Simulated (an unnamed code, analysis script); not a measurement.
## CmSe2: magnetic anisotropy by several levels

Which way do the moments of CmSe2 point, and how firm is the answer?

Method: PBE with U = 4 eV on Cm f (ortho-atomic projectors), PAW set soft_2, in the unnamed code.

In doubt: an open 5f shell, unless half filled, can sit in one of many states, so energies may not be the lowest and differences between runs may mislead; warnings of the run leave room for a lower electronic state (step 3), so energies may not be the lowest and differences between runs may mislead.

### Step 1. Starting point

It takes space group P4/nmm (No. 129, tetragonal). Conventional cell: a = 4.096 Å, b = 4.096 Å, c = 8.369 Å, α = 90.00°, β = 90.00°, γ = 90.00°. Nearest to Cm lie 9 Se at 3.01 to 3.05 Å. Nearest to Se lie 4 Se at 2.90 Å and 4 Cm at 3.05 Å. Nearest to Se lie 5 Cm at 3.01 Å. Farther neighbours and most contacts between anions are not listed.

The cell of this run holds 6 atoms, 2 of them with a starting moment; values «a cell» refer to the cell of the run in question.

### Step 2. Collinear start 1: ferro ++

The order that a run ends on hangs on its start, so several orders are typed and the lowest is carried on. The program's own search can turn an unstable start over.

input.yaml reads:

```yaml
crystal:
  lattice:
    - [4.096, 0.0, 0.0]
    - [0.0, 4.096, 0.0]
    - [0.0, 0.0, 8.369]
  atoms:
    - { symbol: Cm, position: [0.5, 0.0, 0.27], spin: 7.0 }
    - { symbol: Cm, position: [0.0, 0.5, 0.73], spin: 7.0 }
    - { symbol: Se, position: [0.0, 0.0, 0.0] }
    - { symbol: Se, position: [0.5, 0.5, 0.0] }
    - { symbol: Se, position: [0.5, 0.0, 0.63] }
    - { symbol: Se, position: [0.0, 0.5, 0.37] }
magnetization:
  spin_polarized: true
kpoints:
  mp_grid: { grid: [6, 6, 4] }
hamiltonian:
  xc: pbe
  hubbard:
    projectors: ortho-atomic
    sites: [{ species: Cm, l: f, u_eff: 4.0 }]
scf:
  occupations: { method: fermi_dirac, width: 0.03 }
  max_iter: 120
  convergence: { dr2_threshold: 1.0e-08 }
output:
  write_density: true
  write_potential: true
  elf: true
  volumetric_format: npy
```

The run is started by

```
$ dft run input.yaml --threads 1 --pin off --max-ram 2048MiB --backend cpu --events-out ev --progress --plain --runs-dir out
```

Numbers of over 12 decimals in the logs are rounded to 6 here.

The program printed:

```text
Engine: dft, aarch64-unknown-linux-gnu
Pseudopotentials: kind: paw
Pseudopotential: Cm, paw, valence charge 18, recommended cutoff 420 eV (normal), Cm.paw
Pseudopotential: Se, paw, valence charge 16, recommended cutoff 420 eV (normal), Se.paw
Functional definition: PBE
  parameter kappa = 0.804
  parameter beta = 0.066725
  exchange = pbe_x(kappa = kappa, mu = beta*pi^2/3)
  correlation = pbe_c(beta = beta)
Crystal: 6 atoms, lattice volume = 140.409 Å³
Basis set: ecut = 420 eV, 2731 PW (Γ)
Bands: 69, of which v1, the nominal top of the filled ones, is band 50 counted from 1 (49 counted from 0)
Symmetry: 16 space group operations
Space group: P4/nmm (ITA 129), of the structure as read, at distance tolerance 5.2e-5 Å
Magnetic group: BNS 129.411 (UNI 1071), of the structure as read, at distance tolerance 5.2e-5 Å
k-points: 30 of 144
Non-local potential: Cm, projectors of the file, l = 0: 3, l = 1: 2, l = 2: 2, l = 3: 3
Non-local potential: Se, projectors of the file, l = 0: 2, l = 1: 2, l = 2: 3, l = 3: 1
PAW form: soft (Blöchl's): semilocal exchange-correlation on the pseudo side does not see the compensation charge
PAW one-centre angular grid: Cm, 590 points (default); XC on 64 Gauss nodes
PAW one-centre angular grid: Se, 590 points (default); XC on 64 Gauss nodes
Initial density: superposition of atomic densities (chi_scale 0.1, normalization cell, long waves kept (reshape's long-wave potential 0.34 eV rms))
Starting moments: Σ|m| = 14 μB on 2 of 6 sites
Initial wavefunctions: pseudopotential atomic-orbital guess
Functional: x = pbe(κ = 0.804, μ = 0.219515), c = pbe(β = 0.066725)
SCF iter   1: F=—  HF=-54280.594406 eV  |F-HF|=—  |Δ(HF+E_count)|=         —  Δρ=5.23e-2 (↑5.23e-2 ↓4.02e-2)  dr2=4.21e1  dr2_m=9.56e-2  M=13.926 μB ∫|m|=14.523 μB  β_m=0.30  ethr=3.10e-3  ⟨swp⟩=5.8  Hψ=12917  notcnv=0  defer=17
Mixer restart at iter 1: flushing history
preconditioner: auto → Kerker (q_TF=auto, 2.578 Å⁻¹)  [metal: Δε(μ)=0.010 eV  Ē_g=8.271 eV  σ=0.030 eV  W_gap=0.08  n_scr=38 (ndim 8)  ℏωp=20.8 eV  f_vac=0.000  D(μ)=3.74/eV (n_scr^D=28)]
spin=Collinear: Kerker preconditioning applied to the charge; magnetization (m = ρ↑ − ρ↓) channel mixes plain (no charge-response kernel on spin).
SCF iter   2: F=—  HF=-54276.813019 eV  |F-HF|=—  |Δ(HF+E_count)|=    3.78e0  Δρ=3.24e-2 (↑3.24e-2 ↓2.73e-2)  dr2=1.99e1  dr2_m=2.36e-2  M=13.780 μB ∫|m|=14.366 μB  β_m=0.52  ethr=3.10e-3  ⟨swp⟩=2.5  Hψ=7663  notcnv=0  defer=278
SCF iter   3: F=—  HF=-54273.243720 eV  |F-HF|=—  |Δ(HF+E_count)|=    3.57e0  Δρ=8.99e-3 (↑8.99e-3 ↓8.96e-3)  dr2=2.18e0  dr2_m=2.38e-3  M=13.902 μB ∫|m|=14.276 μB  β_m=0.61  ethr=3.10e-3  ⟨swp⟩=3.0  Hψ=7761  notcnv=0  defer=294
SCF iter   4: F=—  HF=-54273.019395 eV  |F-HF|=—  |Δ(HF+E_count)|=   2.24e-1  Δρ=5.94e-3 (↑4.17e-3 ↓5.94e-3)  dr2=4.62e-1  dr2_m=4.17e-3  M=13.986 μB ∫|m|=14.348 μB  β_m=0.80  ethr=2.18e-3  ⟨swp⟩=2.1  Hψ=5500  notcnv=0  defer=380
SCF iter   5: F=—  HF=-54273.088195 eV  |F-HF|=—  |Δ(HF+E_count)|=   6.88e-2  Δρ=1.87e-3 (↑1.64e-3 ↓1.87e-3)  dr2=9.03e-2  dr2_m=2.09e-4  M=13.998 μB ∫|m|=14.445 μB  β_m=0.82  ethr=4.62e-4  ⟨swp⟩=2.6  Hψ=6400  notcnv=0  defer=406
SCF iter   6: F=—  HF=-54273.066337 eV  |F-HF|=—  |Δ(HF+E_count)|=         —  Δρ=1.30e-3 (↑1.30e-3 ↓1.07e-3)  dr2=3.08e-2  dr2_m=6.26e-5  M=13.998 μB ∫|m|=14.461 μB  β_m=0.82  ethr=9.03e-5  ⟨swp⟩=2.1  Hψ=7425  notcnv=0  defer=407
Mixer restart at iter 6: flushing history
SCF iter   7: F=—  HF=-54273.068835 eV  |F-HF|=—  |Δ(HF+E_count)|=   2.50e-3  Δρ=7.08e-4 (↑5.63e-4 ↓7.08e-4)  dr2=1.61e-2  dr2_m=4.46e-5  M=13.998 μB ∫|m|=14.451 μB  β_m=0.89  ethr=3.08e-5  ⟨swp⟩=2.0  Hψ=7251  notcnv=0  defer=404
SCF iter   8: F=—  HF=-54273.068130 eV  |F-HF|=—  |Δ(HF+E_count)|=   7.06e-4  Δρ=4.10e-4 (↑4.10e-4 ↓4.03e-4)  dr2=8.45e-3  dr2_m=3.06e-6  M=13.998 μB ∫|m|=14.443 μB  β_m=0.84  ethr=1.61e-5  ⟨swp⟩=2.0  Hψ=5331  notcnv=0  defer=404
SCF iter   9: F=—  HF=-54273.066197 eV  |F-HF|=—  |Δ(HF+E_count)|=   1.93e-3  Δρ=2.22e-4 (↑1.83e-4 ↓2.22e-4)  dr2=7.93e-4  dr2_m=3.14e-6  M=13.997 μB ∫|m|=14.432 μB  β_m=0.92  ethr=8.45e-6  ⟨swp⟩=2.0  Hψ=7077  notcnv=0  defer=404
SCF iter  10: F=—  HF=-54273.066372 eV  |F-HF|=—  |Δ(HF+E_count)|=   1.75e-4  Δρ=1.40e-4 (↑1.40e-4 ↓1.23e-4)  dr2=2.18e-4  dr2_m=4.43e-7  M=13.997 μB ∫|m|=14.432 μB  β_m=0.87  ethr=7.93e-7  ⟨swp⟩=2.0  Hψ=6485  notcnv=0  defer=404
SCF iter  11: F=—  HF=-54273.066317 eV  |F-HF|=—  |Δ(HF+E_count)|=   5.53e-5  Δρ=7.27e-5 (↑7.27e-5 ↓4.09e-5)  dr2=1.18e-5  dr2_m=2.63e-6  M=13.997 μB ∫|m|=14.433 μB  β_m=0.90  ethr=2.18e-7  ⟨swp⟩=2.0  Hψ=6731  notcnv=0  defer=404
SCF iter  12: F=—  HF=-54273.066322 eV  |F-HF|=—  |Δ(HF+E_count)|=   5.49e-6  Δρ=9.95e-6 (↑9.95e-6 ↓5.78e-6)  dr2=3.18e-7  dr2_m=3.60e-8  M=13.997 μB ∫|m|=14.432 μB  β_m=0.95  ethr=1.18e-8  ⟨swp⟩=2.0  Hψ=5548  notcnv=0  defer=404
SCF iter  13: F=—  HF=-54273.066322 eV  |F-HF|=—  |Δ(HF+E_count)|=   5.40e-8  Δρ=2.20e-6 (↑2.20e-6 ↓1.95e-6)  dr2=5.37e-8  dr2_m=3.65e-10  M=13.997 μB ∫|m|=14.432 μB  β_m=0.90  ethr=3.18e-10  ⟨swp⟩=2.0  Hψ=7006  notcnv=0  defer=404
SCF iter  14: F=—  HF=-54273.066322 eV  |F-HF|=—  |Δ(HF+E_count)|=   5.02e-9  Δρ=1.19e-6 (↑1.19e-6 ↓1.17e-6)  dr2=1.69e-8  dr2_m=1.11e-10  M=13.997 μB ∫|m|=14.432 μB  β_m=0.86  ethr=5.37e-11  ⟨swp⟩=2.0  Hψ=6990  notcnv=0  defer=404
SCF iter  15: F=-54273.066322 eV  HF=-54273.066322 eV  |F-HF|=9.53e-10  |Δ(HF+E_count)|=   2.55e-9  Δρ=5.73e-7 (↑5.73e-7 ↓5.48e-7)  dr2=4.02e-9  dr2_m=4.15e-11  M=13.997 μB ∫|m|=14.432 μB  ethr=1.00e-11  ⟨swp⟩=9.2  Hψ=13583  notcnv=0
SCF 1 converged in 15 iterations: F = -54273.066322 eV  dr2 = 4.02e-9
  greatest PAW one-centre occupation: 1.000 electrons in one spin orbital (limit 2), on the Se atom at site 3 (counted from 0), in its partial waves of l = 2
SCF converged after 15 iterations
Magnetization: 13.9973 μB (56.9987 up, 43.0013 down)
Absolute magnetization: 14.4209 μB (∫|ρ↑−ρ↓|, with the PAW one-centre terms)
Spin contamination: 0.0562 ħ² per cell (⟨S²⟩ above its minimum at these occupations)
Per-site moments (μB) at R_I (Å): [(6.847755, 1.2427965), (6.847755, 1.242796), (-0.029281, 1.194728), (-0.029281, 1.194728), (-0.060874, 1.2427965), (-0.060874, 1.242796)]
Free energy (F): -54273.066322 eV
Harris-Foulkes:  -54273.066322 eV  (|F-HF|=9.53e-10)
Internal energy: -54273.064326 eV  (E = F + TS)
E sigma→0 (E₀):  -54273.065324 eV
Entropy (-TS):   -0.001996 eV (-0.333 meV/atom)
Fermi energy:    13.218789 eV
--- Per-component energies (eV) ---
  E_band       = -1285.393443
  E_kinetic    = 1190.835272
  E_local      = -12120.085094  (includes V_loc(G=0)·N_el)
  E_nonlocal   = -820.043767
  E_hartree    = 5676.334682
  E_xc         = -773.127853
  E_vxc        = -782.900640  (∫ρ·V_xc dr)
  E_hubbard    = 0.476368  (on-site DFT+U / exact-exchange correction)
  E_vhub       = -27.428890  (the Hubbard potential's part of the band-sum identity)
  E_paw        = -35456.388382  (= ΣΔE_a)
  E_vpaw       = -78.438692  (= ΣTr[D̂ρ^β])
  E_aug_tail   = -0.002458  (compensation charges beyond the density's cutoff)
  E_ewald      = -11971.063094
  E_smearing   = -0.001996  (= −TS)
  E_closure    = 0.000000  (closes the sum)
  Σ components = -54273.066322   (vs F -54273.066322, Δ=0.00e0)
--- Band table (eV; the first three rows and the last of 60) ---
  k-point 0 ↑: bands = [... 46 lower, 8.4200, 8.6847, 8.6847, 9.3405, 10.6374, 10.9573, 10.9573, 12.4227, ... 15 higher]
  k-point 1 ↑: bands = [... 46 lower, 8.2873, 8.7071, 8.7071, 9.6021, 10.5800, 10.9161, 10.9161, 11.8553, ... 15 higher]
  k-point 2 ↑: bands = [... 46 lower, 8.1272, 8.7292, 8.7292, 10.0746, 10.5268, 10.8759, 10.8759, 11.0266, ... 15 higher]
  k-point 29 ↓: bands = [... 46 lower, 15.4667, 15.4667, 15.6249, 15.6249, 15.6716, 15.6716, 15.7616, 15.7616, ... 15 higher]
Occupation matrices written to <dir>
```

Run time: 65 s. Hardware: 1 thread of Arm Neoverse V2, shared host; peak memory 0.86 GiB.

In the SCF lines HF is the Harris–Foulkes energy and dr2 the Hartree energy of the density residual, in eV; the loop may stop once dr2 is under the threshold and the program's other checks hold. Hψ counts applications of the Hamiltonian.

It ends ferromagnetic, with 6.85 μB on the largest site.

### Step 3. Collinear start 2: antiferro +-

The density is converged from the given moments; the state reached depends on that start.

input.yaml, the sections that differ from step 2:

```yaml
crystal:
  lattice:
    - [4.096, 0.0, 0.0]
    - [0.0, 4.096, 0.0]
    - [0.0, 0.0, 8.369]
  atoms:
    - { symbol: Cm, position: [0.5, 0.0, 0.27], spin: 7.0 }
    - { symbol: Cm, position: [0.0, 0.5, 0.73], spin: -7.0 }
    - { symbol: Se, position: [0.0, 0.0, 0.0] }
    - { symbol: Se, position: [0.5, 0.5, 0.0] }
    - { symbol: Se, position: [0.5, 0.0, 0.63] }
    - { symbol: Se, position: [0.0, 0.5, 0.37] }
# magnetization, kpoints, hamiltonian, scf: as in step 2
# output: removed
```

The program printed:

```text
[...]
Crystal: 6 atoms, lattice volume = 140.409 Å³
Basis set: ecut = 420 eV, 2731 PW (Γ)
Bands: 69, of which v1, the nominal top of the filled ones, is band 50 counted from 1 (49 counted from 0)
Symmetry: 8 space group operations
[...]
k-points: 30 of 144 (time reversal used)
[...]
Starting moments: Σ|m| = 14 μB on 2 of 6 sites
[...]
Per-site moments (μB) at R_I (Å): [(6.839651, 1.2427965), (-6.839651, 1.242796), (6.1598963526449e-11, 1.194728), (6.15987131681333e-11, 1.194728), (0.028670, 1.2427965), (-0.028670, 1.242796)]
Free energy (F): -54273.054297 eV
[...]
Internal energy: -54273.053477 eV  (E = F + TS)
E sigma→0 (E₀):  -54273.053887 eV
Entropy (-TS):   -0.000819 eV (-0.137 meV/atom)
Fermi energy:    13.253458 eV
[...]
Occupation matrices written to <dir>
[key lines of the parts left out:]
SCF converged after 15 iterations
Magnetization: 0.0000 μB (50.0000 up, 50.0000 down)
```

Wall time 85 s (1 thread); peak memory 0.82 GiB.

It ends antiferromagnetic, with 6.84 μB on the largest site.

### Step 4. The collinear states

```csv
typed order,atoms,final state,energy (meV/atom),largest moment (μB)
ferro ++,6,ferromagnetic,0.00,6.85
antiferro +-,6,antiferromagnetic,2.00,6.84
```

The session goes on from the lowest state with moments found, typed ferro ++.

Spin moment in the atom's sphere by atom:

```csv
atom,spin moment in the atom's sphere (μB)
Cm1,6.85
Cm2,6.85
Se3,-0.03
Se4,-0.03
Se5,-0.06
Se6,-0.06
```

Tables count atoms from 1; parts of the log count from 0.

### Step 5. The same state on a denser mesh

Levels at the Fermi energy are partly filled, so moments and energy differences can hang on the k-mesh, and the state is solved again on a denser one.

input.yaml, the sections that differ from step 3:

```yaml
crystal:
  lattice:
    - [4.096, 0.0, 0.0]
    - [0.0, 4.096, 0.0]
    - [0.0, 0.0, 8.369]
  atoms:
    - { symbol: Cm, position: [0.5, 0.0, 0.27], spin: 6.85 }
    - { symbol: Cm, position: [0.0, 0.5, 0.73], spin: 6.85 }
    - { symbol: Se, position: [0.0, 0.0, 0.0] }
    - { symbol: Se, position: [0.5, 0.5, 0.0] }
    - { symbol: Se, position: [0.5, 0.0, 0.63] }
    - { symbol: Se, position: [0.0, 0.5, 0.37] }
kpoints:
  mp_grid: { grid: [10, 10, 5] }
basis:
  ecutwfc: 420.0
checkpoint:
  read: start
  write: ck
  compress: false
  write_wavefunctions: false
  write_every: 100000
# magnetization, hamiltonian, scf: as in step 3
```

The run is started by

```
$ dft run input.yaml --threads 4 --pin off --max-ram 8192MiB --backend cpu --events-out ev --progress --plain --runs-dir out
```

The program printed:

```text
[...]
Per-site moments (μB) at R_I (Å): [(6.846009, 1.2427965), (6.846009, 1.242796), (-0.042393, 1.194728), (-0.042393, 1.194728), (-0.062892, 1.2427965), (-0.062892, 1.242796)]
Free energy (F): -54273.059319 eV
[...]
Internal energy: -54273.055944 eV  (E = F + TS)
E sigma→0 (E₀):  -54273.057631 eV
Entropy (-TS):   -0.003375 eV (-0.563 meV/atom)
Fermi energy:    13.201152 eV
[...]
Occupation matrices written to <dir>
[key lines of the parts left out:]
SCF converged after 8 iterations
Magnetization: 13.9516 μB (56.9758 up, 43.0242 down)
```

Wall time 18 s (4 threads); peak memory 1.3 GiB; 69 s of CPU time.

Spin moment in the atom's sphere by atom:

```csv
atom,spin moment in the atom's sphere (μB)
Cm1,6.85
Cm2,6.85
Se3,-0.04
Se4,-0.04
Se5,-0.06
Se6,-0.06
```

The run ends ferromagnetic, with a net moment of 14.0 μB a cell.

The folder named start holds the saved collinear state.

(Part 1 of 2 ends here.)

[Logs and program files are shortened in this print: banners, set-up blocks, solver, clock and traceback lines can be left out without a mark of their own.]

[Logs are printed without paths, hosts, clocks, repeated set-up lines and the standing remarks that a program may print on its own settings, such as how far it seeks lower states.]

[Hosts, paths, dates, database ids (printed as entryN), source tags and the programs' standing remarks are cut or masked in the printed files.]
